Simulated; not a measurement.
# V_O (site 1) in Li2Si2O5 (Ccc2): charge-transition levels and formation energies

Charge states of V_O (site 1) in Li2Si2O5 (Ccc2), set against the band edges. Model: a cell of 72 host atoms with 1 O taken out.

Program: an electronic-structure code. Level of theory: place-levels on PBEsol runs: charge-transition levels and formation energies with image-charge correction and potential alignment at the atomic sites. Results are calculated unless marked as measured.

## Step 1: The structure

The cell holds 71 atoms: 16 Li, 16 Si and 39 O. Its edges and angles: a = 9.579 Å, b = 11.652 Å, c = 7.893 Å, α = 111.7°, β = 90.0°, γ = 90.0°. It derives from Li2Si2O5 (space group Ccc2). Nearest the centre at fractional (0.483, 0.500, 0.500): Si6 at 1.62 Å, Si23 at 1.62 Å, O49 at 2.65 Å, O70 at 2.65 Å, O45 at 2.67 Å, O71 at 2.67 Å, O32 at 2.67 Å, O16 at 2.67 Å.

As a file:

```xyz
71
Lattice="0.0000 0.0000 9.5794 -11.6521 0.0000 0.0000 2.9130 -7.3355 0.0000" Properties=species:S:1:pos:R:3 pbc="T T T"
Li    2.0270   -6.4921    1.9335
Li   -0.8861   -0.8434    4.3284
Li   -2.0270   -6.4921    4.3284
Li   -4.9400   -0.8434    1.9335
Si    0.9084   -5.1679    4.3415
Si   -3.8214   -2.1676    4.3415
Si   -0.9084   -5.1679    1.9466
Si   -2.0047   -2.1676    1.9466
O    -1.9328   -6.2937    2.4002
O    -4.8458   -1.0418    0.0053
O    -1.4565   -3.6677    2.2298
O    -0.9803   -1.0418    2.4002
O     1.4565   -3.6677    4.6247
O    -2.3603   -2.0123    0.3338
O     0.5527   -5.3232    2.7286
O    -3.4657   -2.0123    2.7286
O    -0.5527   -5.3232    0.3338
O     1.9328   -6.2937    0.0053
Li   -3.7991   -6.4921    1.9335
Li   -6.7121   -0.8434    4.3284
Li   -7.8530   -6.4921    4.3284
Li  -10.7660   -0.8434    1.9335
Si   -4.9177   -5.1679    4.3415
Si   -9.6474   -2.1676    4.3415
Si   -6.7344   -5.1679    1.9466
Si   -7.8307   -2.1676    1.9466
O    -7.7588   -6.2937    2.4002
O   -10.6719   -1.0418    0.0053
O    -7.2826   -3.6677    2.2298
O    -6.8063   -1.0418    2.4002
O    -8.1864   -2.0123    0.3338
O    -5.2733   -5.3232    2.7286
O    -9.2918   -2.0123    2.7286
O    -6.3788   -5.3232    0.3338
O    -3.8933   -6.2937    0.0053
Li    2.0270   -6.4921    6.7232
Li   -0.8861   -0.8434    9.1181
Li   -2.0270   -6.4921    9.1181
Li   -4.9400   -0.8434    6.7232
Si    0.9084   -5.1679    9.1312
Si   -3.8214   -2.1676    9.1312
Si   -0.9084   -5.1679    6.7363
Si   -2.0047   -2.1676    6.7363
O    -1.9328   -6.2937    7.1899
O    -4.8458   -1.0418    4.7950
O    -1.4565   -3.6677    7.0195
O    -0.9803   -1.0418    7.1899
O     1.4565   -3.6677    9.4144
O    -2.3603   -2.0123    5.1235
O     0.5527   -5.3232    7.5183
O    -3.4657   -2.0123    7.5183
O    -0.5527   -5.3232    5.1235
O     1.9328   -6.2937    4.7950
Li   -3.7991   -6.4921    6.7232
Li   -6.7121   -0.8434    9.1181
Li   -7.8530   -6.4921    9.1181
Li  -10.7660   -0.8434    6.7232
Si   -4.9177   -5.1679    9.1312
Si   -9.6474   -2.1676    9.1312
Si   -6.7344   -5.1679    6.7363
Si   -7.8307   -2.1676    6.7363
O    -7.7588   -6.2937    7.1899
O   -10.6719   -1.0418    4.7950
O    -7.2826   -3.6677    7.0195
O    -6.8063   -1.0418    7.1899
O    -4.3695   -3.6677    9.4144
O    -8.1864   -2.0123    5.1235
O    -5.2733   -5.3232    7.5183
O    -9.2918   -2.0123    7.5183
O    -6.3788   -5.3232    5.1235
O    -3.8933   -6.2937    4.7950
```

The host's dielectric constants go in as inputs: (2.52, 2.54, 2.57) for the electrons alone, (5.05, 4.97, 5.61) with the ions, computed on the host (DFPT, PBEsol).

The cell's shortest repeat is 7.9 Å.

## Step 2: What was run first

A transition level is the Fermi level at which two charge states cost the same, so each charge needs its own total energy, at its own relaxed structure.

Random displacements of about 0.03 Å break the site symmetry at the start, so that the relaxation can reach a distorted minimum if there is one. Forces are taken at one point at (¼, ¼, ¼). The cell holds 1 electron more than the neutral one, with a uniform background that keeps it neutral on the whole. The electron count is odd, so at least one spin is unpaired; this run locks the moment at 1 μB.

One of the inputs; charge, spin and start change from state to state.

The input, qm1_M1.relax/input.yaml:

```yaml
crystal:
  lattice:
    - [0.0, 0.0, 4.78970753]
    - [-5.82605845, 0.0, 0.0]
    - [2.91302923, -7.33548515, 0.0]
  atoms:
    - { symbol: Li, position: [0.4036826, 0.0946009, 0.88502499] }
    - { symbol: Li, position: [0.9036826, 0.20957591, 0.11497501] }
    - { symbol: Li, position: [0.9036826, 0.79042409, 0.88502499] }
    - { symbol: Li, position: [0.4036826, 0.9053991, 0.11497501] }
    - { symbol: Si, position: [0.90641504, 0.19633901, 0.70450233] }
    - { symbol: Si, position: [0.90641504, 0.80366099, 0.29549767] }
    - { symbol: Si, position: [0.40641504, 0.50816333, 0.70450233] }
    - { symbol: Si, position: [0.40641504, 0.49183667, 0.29549767] }
    - { symbol: O, position: [0.50111215, 0.76073734, 0.85798032] }
    - { symbol: O, position: [0.00111215, 0.90275702, 0.14201968] }
    - { symbol: O, position: [0.46554777, 0.5, 0.5] }
    - { symbol: O, position: [0.50111215, 0.23926266, 0.14201968] }
    - { symbol: O, position: [0.96554777, 0.0, 0.5] }
    - { symbol: O, position: [0.06968366, 0.54229036, 0.27432141] }
    - { symbol: O, position: [0.56968366, 0.26796895, 0.72567859] }
    - { symbol: O, position: [0.56968366, 0.73203105, 0.27432141] }
    - { symbol: O, position: [0.06968366, 0.45770964, 0.72567859] }
    - { symbol: O, position: [0.00111215, 0.09724298, 0.85798032] }
  supercell: [2, 2, 1]
  defects: [{ vacancy: 30 }]
total_charge: -1
basis:
  ecutwfc: 420
  xc_grid: 2
hamiltonian:
  xc: pbesol
kpoints:
  mp_grid: { grid: [1, 1, 1], shift: [0.25, 0.25, 0.25] }
magnetization:
  spin_polarized: true
  initial_magnetization: 1
  spin_locking: { lock_magnetization: hard }
scf:
  occupations: { method: fixed }
  max_iter: 100
output:
  forces: true
  charged_corrections: { epsilon: [2.52, 2.54, 2.57], static_epsilon: [5.05, 4.97, 5.61] }
relax:
  f_tol: 0.02
  max_steps: 80
  random_displacement: { amplitude: 0.03, seed: 905 }
checkpoint:
  write: "../qm1_M1.relax.run"
  compress: false
  write_wavefunctions: true
  write_every: 100000
```

Command:

```console
$ dft run input.yaml --threads 4 --pin off --max-ram 6594MiB --backend cpu --events-out ev --progress --plain --runs-dir out
```

The run of this state that the levels use, under PBEsol:

The input, qm1_M1.point/input.yaml:

```yaml
crystal:
  checkpoint: "../qm1_M1.relax.run"
  host: checkpoint
total_charge: -1
basis:
  ecutwfc: 420
  xc_grid: 2
hamiltonian:
  xc: pbesol
kpoints:
  mp_grid: { grid: [1, 1, 1], shift: [0.25, 0.25, 0.25] }
magnetization:
  spin_polarized: true
  initial_magnetization: 1
  spin_locking: { lock_magnetization: hard }
scf:
  occupations: { method: fixed }
  max_iter: 100
output:
  forces: true
  eigenvalues: true
  charged_corrections:
    epsilon: [2.52, 2.54, 2.57]
    static_epsilon: [5.05, 4.97, 5.61]
    defect_position: [0.481821, 0.5, 0.5]
  eigenstates: { localisation: true }
  populations: true
  efg: {}
  band_densities: [{ bands: [v1, v1] }, { bands: [c1, c1] }]
  write_density: true
  write_potential: true
  volumetric_format: npy
checkpoint:
  read: "../qm1_M1.relax.run"
  write: "../qm1_M1.point.run"
  compress: false
  write_wavefunctions: false
  write_every: 100000
```

Relaxations under PBEsol at one point at (¼, ¼, ¼); times on 4 threads of Arm Neoverse V2, shared host:

| charge | moment (μB) | occupations | outcome | steps | largest displacement against the far atoms (Å) | time |
| --- | --- | --- | --- | --- | --- | --- |
| −1 | 1 | fixed | converged | 14 | 0.37 | 3.4 min |
| 0 | 0 | fixed | converged | 8 | 0.34 | 65 s |
| +1 | 1 | fixed | converged | 8 | 0.26 | 2 min |
| +2 | 0 | fixed | converged | 11 | 0.60 | 91 s |

Single points under PBEsol at one point at (¼, ¼, ¼); times on 4 threads of Arm Neoverse V2, shared host:

| charge | moment (μB) | occupations | outcome | time |
| --- | --- | --- | --- | --- |
| −1 | 1 | fixed | converged | 24 s |
| 0 | 0 | fixed | converged | 9.4 s |
| +1 | 1 | fixed | converged | 23 s |
| +2 | 0 | fixed | converged | 9.2 s |

Distances (Å) from the ideal centre to the nearest atoms after relaxation with PBEsol:

| charge | moment (μB) | 1. | 2. | 3. | 4. | 5. | 6. |
| --- | --- | --- | --- | --- | --- | --- | --- |
| −1 | 1 | Si 1.27 | Si 1.33 | O 2.43 | O 2.46 | O 2.47 | O 2.55 |
| 0 | 0 | Si 1.29 | Si 1.30 | O 2.40 | O 2.41 | O 2.43 | O 2.43 |
| +1 | 1 | Si 1.54 | Si 1.55 | O 2.47 | O 2.47 | O 2.47 | O 2.48 |
| +2 | 0 | Si 2.21 | Si 2.21 | O 2.67 | O 2.68 | O 2.71 | O 2.71 |

## Step 3: Levels against the band edges, PBEsol

A charged cell interacts with its images and the background, and its potential has another zero than the host's. place-levels removes the first by a point-charge model, screened by the static dielectric constant since the ions have relaxed around the charge, and the second by comparing potentials at atoms far from the defect.

The host is a run of the defect-free crystal in the same cutoffs, grids and k-points, so that basis and sampling errors cancel in part in the differences. The host is run in a cell of 18 atoms on a matching mesh. Its band edges are searched through the zone by a band path, so the gap is smaller than, or equal to, that on the mesh. Chemical potentials are energies per atom of O (O2 molecule), run with the same functional and cutoff.

The input, levels.point.yaml:

```yaml
host:
  run: host.point.run
states: [qm1_M1.point.run, q0.point.run, qp1_M1.point.run, qp2.point.run]
geometry_from:
  qm1_M1.point.run: qm1_M1.relax.run
  q0.point.run: q0.relax.run
  qp1_M1.point.run: qp1_M1.relax.run
  qp2.point.run: qp2.relax.run
  host.point.run: host.relax.run
chemical_potentials:
  O:
    energy: -558.282649
    dataset: "<sha256 of the dataset>"
```

Command:

```console
$ dft place-levels levels.point.yaml -- --threads 4 --pin off --max-ram 6594MiB
```

Numbers of over 12 decimals in the logs are rounded to 6 here.

Log:

```text
[... repeated set-up lines and file paths are left out, and long positions are rounded to six places ...]
(+2/+1) 0.689 eV above the valence edge, 4.519 eV under the conduction edge; not on the lower envelope
(+1/0) 0.387 eV above the valence edge, 4.821 eV under the conduction edge; not on the lower envelope
(0/-1) 5.794 eV above the valence edge, in the conduction band
(+2/0) 0.538 eV above the valence edge, 4.670 eV under the conduction edge: charges between them are lowest nowhere
formation energy of charge +2: +4.345 eV with the Fermi level at the valence edge
formation energy of charge +1: +5.034 eV with the Fermi level at the valence edge
formation energy of charge 0: +5.421 eV with the Fermi level at the valence edge
formation energy of charge -1: +11.214 eV with the Fermi level at the valence edge
  edges by pbesol, gap 5.208 eV; the host is sampled to repeats of 12.41 Å
  the defect's cells are sampled to repeats of 12.41 Å, like sampling
  charge +2: -35158.7478 eV with its correction of +1.345 eV, at epsilon [5.05, 4.97, 5.61], aligned at sites: -0.1464 eV, mean over 49 atomic sites at or beyond 3.95 Å from the host's site at [0.4828, 0.5000, 0.5000] by the defect at [0.4818, 0.5000, [...]
  charge +1: -35155.4787 eV with its correction of +0.283 eV, at epsilon [5.05, 4.97, 5.61], aligned at sites: -0.1263 eV, mean over 49 atomic sites at or beyond 3.95 Å from the host's site at [0.4828, 0.5000, 0.5000] by the defect at [0.4818, 0.5000, [...]
  charge 0: +0.000 eV for its dipole among its images, +0.000 omitted
  charge -1: -35144.1379 eV with its correction of +0.470 eV, at epsilon [5.05, 4.97, 5.61], aligned at sites: -0.0610 eV, mean over 49 atomic sites at or beyond 3.95 Å from the host's site at [0.4828, 0.5000, 0.5000] by the defect at [0.4818, 0.5000, [...]
  of states[3] (qp2.point.run): how wide its charge is, is not read beside other atoms or cores, and a band state would take no correction. [...]
  of states[2] (qp1_M1.point.run): how wide its charge is, is not read beside other atoms or cores, and a band state would take no correction. [...]
  of states[0] (qm1_M1.point.run): how wide its charge is, is not read beside other atoms or cores, and a band state would take no correction. [...]
```

Wall time 0.22 s (4 threads of Arm Neoverse V2, shared host).

Under PBEsol the gap is 5.21 eV, (+2/+1) 0.69, (+1/0) 0.39, (0/−1) 5.79 (outside the gap) eV; the steps are inverted, so the lowest state changes at (+2/0) 0.54 eV.

Levels between the charges placed, in eV above the valence top:

|  | gap (eV) | (+2/+1) | (+1/0) | (0/−1) |
| --- | --- | --- | --- | --- |
| PBEsol | 5.21 | 0.69 | 0.39 | 5.79 |

Corrections by state:

| charge | moment (μB) | image terms and alignment (eV) | band filling (eV) | ε used | over the lowest of its charge, as the program ranks them, band filling apart (eV) |
| --- | --- | --- | --- | --- | --- |
| +2 | 0.0 | 1.345 | - | principal values (4.97, 5.05, 5.61) | 0.000 |
| +1 | 1.0 | 0.283 | - | principal values (4.97, 5.05, 5.61) | 0.000 |
| 0 | 0.0 | 0.000 | - | - | 0.000 |
| −1 | 1.0 | 0.470 | - | principal values (4.97, 5.05, 5.61) | 0.000 |

From the program's caveats on the states, each cut to its opening words:

- charge +2, +1 (1 μB), −1 (1 μB): how wide its charge is, is not read beside other atoms or cores, and a band state would take no correction
- charge +2: the far atoms show a dipole or second moment of the defect's charge, for which the correction takes or leaves out 0.056 eV: further moments aren't read, and [...]
- charge +2: its displacements don't fall off away from the defect: farther atoms stand 0.034 Å off the host's places
- charge +1 (1 μB), −1 (1 μB): flagged: stability check not made
- charge −1 (1 μB): its displacements don't fall off away from the defect: farther atoms stand 0.023 Å off the host's places

Chemical potentials of the elements' reference phases, run alike. Formation energies (elemental references), with the Fermi level at the valence top and at the conduction bottom (gap 5.21 eV):

| charge | at valence top (eV) | at conduction bottom (eV) | correction included (eV) |
| --- | --- | --- | --- |
| +2 | 4.34 | 14.76 | 1.34 |
| +1 | 5.03 | 10.24 | 0.28 |
| 0 | 5.42 | 5.42 | 0.00 |
| −1 | 11.21 | 6.01 | 0.47 |

```
Fermi level (eV)  lowest formation energy (eV)
            0.00                          4.34
            0.47                          5.29
            0.95                          5.42
            1.42                          5.42
            1.89                          5.42
            2.37                          5.42
            2.84                          5.42
            3.32                          5.42
            3.79                          5.42
            4.26                          5.42
            4.73                          5.42
            5.21                          5.42
```

## Step 4: place-levels, LDA

LDA on the same structure is run to see how far the result rests on the functional, though not on the errors that semilocal functionals share.

The input, qm1_M1.lda/input.yaml:

```yaml
crystal:
  checkpoint: "../qm1_M1.relax.run"
  host: checkpoint
total_charge: -1
basis:
  ecutwfc: 420
  xc_grid: 2
hamiltonian:
  xc: lda
kpoints:
  mp_grid: { grid: [1, 1, 1], shift: [0.25, 0.25, 0.25] }
magnetization:
  spin_polarized: true
  initial_magnetization: 1
  spin_locking: { lock_magnetization: hard }
scf:
  occupations: { method: fermi_dirac, width: 0.01 }
  max_iter: 100
output:
  forces: true
  eigenvalues: true
  charged_corrections:
    epsilon: [2.52, 2.54, 2.57]
    static_epsilon: [5.05, 4.97, 5.61]
    defect_position: [0.481821, 0.5, 0.5]
checkpoint:
  write: "../qm1_M1.lda.run"
  compress: false
  write_wavefunctions: false
  write_every: 100000
```

Elapsed: 31 s, on 4 threads; peak memory 2.2 GiB.

The input, levels.lda.yaml:

```yaml
host:
  run: host.lda.run
states: [qm1_M1.lda.run, q0.lda.run, qp1_M1.lda.run, qp2.lda.run]
geometry_from:
  qm1_M1.lda.run: qm1_M1.relax.run
  q0.lda.run: q0.relax.run
  qp1_M1.lda.run: qp1_M1.relax.run
  qp2.lda.run: qp2.relax.run
  host.lda.run: host.relax.run
chemical_potentials:
  O:
    energy: -552.351713
    dataset: "<sha256 of the dataset>"
```

Command:

```console
$ dft place-levels levels.lda.yaml -- --threads 4 --pin off --max-ram 6594MiB
```

Log:

```text
[...]
(0/-1) 5.707 eV above the valence edge (+5.863 eV without the band-filling correction), in the conduction band
[...]
formation energy of charge +2: +4.636 eV with the Fermi level at the valence edge
formation energy of charge +1: +5.576 eV with the Fermi level at the valence edge
formation energy of charge 0: +6.041 eV with the Fermi level at the valence edge
formation energy of charge -1: +11.748 eV with the Fermi level at the valence edge
  edges by lda, gap 5.097 eV; the host is sampled to repeats of 12.41 Å
[... the lines on each state left out ...]
```

It took 0.22 s on 4 threads.

Under LDA the gap is 5.10 eV, (+2/+1) 0.94, (+1/0) 0.47, (0/−1) 5.71 (outside the gap) (with band filling) eV; the steps are inverted, so the lowest state changes at (+2/0) 0.70 eV; the stage before (PBEsol) gave a gap of 5.21 eV and levels within 0.25 eV of these.

## Step 5: Another choice

In this try the input is made faulty on purpose, to show what that does.

Another version of the file is tried.

levels.try0.yaml is levels.point.yaml with these lines changed:

```diff
-  O:
-    energy: -558.282649
-    dataset: "<sha256 of the dataset>"
+  O: -558.282649
```

Command:

```console
$ dft place-levels levels.try0.yaml -- --threads 4 --pin off --max-ram 6594MiB
```

Log:

```text
Error: YAML parse error: error: line 11 column 3: chemical_potentials.O: expected a mapping of `energy` and `dataset` (the content sha256 that the runs behind the energy print of the element's pseudopotential file), got a number
  --> <input>:11:3
   |
 9 |   host.point.run: host.relax.run
10 | chemical_potentials:
11 |   O: -558.282649
   |   ^ chemical_potentials.O: expected a mapping of `energy` and `dataset` (the content sha256 that the runs behind the energy print of the element's pseudopotential file), got a number
```

It took 0.01 s on 4 threads of Arm Neoverse V2, shared host.

The change: chemical potentials as bare numbers.

No levels were formed: the file was rejected.

## Step 6: The ladder

Levels between neighbouring charges, in eV above each run's own valence top:

|  | gap (eV) | (+2/+1) | (+1/0) | (0/−1) | CPU time a state at this stage (restarts are quicker than cold starts) |
| --- | --- | --- | --- | --- | --- |
| PBEsol, (¼, ¼, ¼) | 5.21 | 0.69 | 0.39 | 5.79 | 63 s |
| LDA on PBEsol structures, (¼, ¼, ¼) | 5.10 | 0.94 | 0.47 | 5.71 | 84 s |

## Step 7: What came out

| Item | Value |
| --- | --- |
| gap of the host | 5.21 eV (PBEsol) |
| level (plus 2/plus 1) | 0.69 eV above the valence top, not a change between lowest states |
| level (plus 1/0) | 0.39 eV above the valence top, not a change between lowest states |
| level (0/minus 1) | 5.79 eV above the valence top, past the conduction bottom |
| level (plus 2/0) | 0.54 eV above the valence top |
| lowest of the charges placed, just above the valence top (0.02 eV) | +2 |
| lowest of the charges placed, just below the conduction bottom (0.02 eV) | 0 |
| lowest formation energy at mid-gap of the charges run, elemental references | 5.42 eV |

**Reading.** Of the charges placed (−1, 0, +1 and +2), the lowest changes at 0.54 eV (+2/0) above the valence top, in a gap of 5.21 eV. (+2/0) lies nearer to a band edge than the share of the finite-size correction in it (0.67 eV), and that correction holds for a localised charge alone. (+2/0) passes over charge +1, which lies 0.15 eV above the two there; a lower structure or spin state of it, if missed, would change that. Charges above +2 were not placed, so these runs say nothing of levels that involve them. States placed: +2 at 0 μB; +1 at 1 μB; 0 at 0 μB; −1 at 1 μB. Other spin states or structures, where not listed, weren't placed. What this leaves open: one k-point off the zone centre stands for the whole zone; the images are only 7.9 Å apart; PBEsol makes the gap too small and tends to spread out bound carriers; where a gas molecule sets a chemical potential or the host's formation energy, its binding is uncorrected.

[Logs are printed without paths, hosts, clocks, repeated set-up lines and the standing remarks that a program may print on its own settings, such as how far it seeks lower states.]

[Hosts, paths, dates, database ids (printed as entryN), source tags and the programs' standing remarks are cut or masked in the printed files.]

[Where a table of states has a column of steps, it counts the stored structures, which are thinned; the runs took as many ionic steps or more.]

[A defect's name tells the site on which it was built; relaxed atoms can leave that site.]

[For some hosts the program warned that the k-mesh of the response run may be too coarse for force constants and the static dielectric constant; such warnings are not shown here.]
